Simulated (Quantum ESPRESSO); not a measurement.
```
! title: Monolayer T-PtSe2, strain +5 %: surface electronic structure
! method: DFT, PBEsol, plane waves, ultrasoft GBRV pseudopotentials, scalar-relativistic
! program: Quantum ESPRESSO 7.5
! settings of one run: cutoff 544.2 eV, 12×12×1 k-mesh, fd occupations, smearing width 0.02 eV, gbrv-pbesol-1.5, 22 bands, spectral half width 0.15 eV, supercell matrix ([1, 0, 0], [0, 1, 0], [0, 0, 1]), primitive lattice ([3.9102, 0.0, 0.0], [-1.9551, 3.386331, 0.0], [0.0, 0.0, 17.530998]) Å, weights of the smooth orbitals' plane-wave coefficients, renormalised
! notes: Spin–orbit coupling is left out, which matters for the heavy atoms here. The affinity uses the Kohn–Sham gap, which is too small, so the true affinity is lower and the true ionisation potential usually higher.
! ionisation potential: 5.55 eV
! electron affinity (Kohn–Sham): 4.63 eV
CELL_PARAMETERS angstrom
3.91020 0.00000 0.00000
-1.95510 3.38633 0.00000
0.00000 0.00000 17.53100
ATOMIC_POSITIONS crystal
Se 0.33333 0.66667 0.56678
Pt 0.00000 0.00000 0.50000
Se 0.66667 0.33333 0.43322
```

Wall times in the study that this comes from, which may hold more runs than are used here (PtSe2, 3 atoms, cutoff 544.2 eV), on shared hosts:

| program | run | level | k-mesh | hardware | wall time |
| --- | --- | --- | --- | --- | --- |
| Quantum ESPRESSO's pw.x | SCF | PBEsol | 12×12×6 | 4 MPI ranks of Arm Neoverse V1 | 21 s |
| Quantum ESPRESSO's projwfc.x | projections | PBEsol | 12×12×6 | 4 MPI ranks of Arm Neoverse V1 | 1.6 s |
| Quantum ESPRESSO's pw.x | relaxation of atoms | PBEsol+D3(BJ) | 6×6×1 | 4 MPI ranks of Arm Neoverse V1 | 67 s |
| Quantum ESPRESSO's pw.x | SCF | PBEsol | 12×12×1 | 4 MPI ranks of Arm Neoverse V1 | 27 s |
| Quantum ESPRESSO's pp.x and average.x | post-processing | PBEsol | 12×12×1 | 1 thread of Arm Neoverse V1 | 2.1 s |
| Quantum ESPRESSO's pw.x | bands at fixed density | PBEsol | – | 4 MPI ranks of Arm Neoverse V1 | 53 s |

Each time is that of one step. Some steps read the files of earlier runs, which need not all be listed here.

[Logs are printed without paths, hosts, clocks, repeated set-up lines and the standing remarks that a program may print on its own settings, such as how far it seeks lower states.]

[Hosts, paths, dates, database ids (printed as entryN), source tags and the programs' standing remarks are cut or masked in the printed files.]

[Maps of the electrostatic potential energy from the unnamed code leave out the sawtooth potential of an applied field or a dipole correction, so their vacuum need not be flat; work functions include it.]
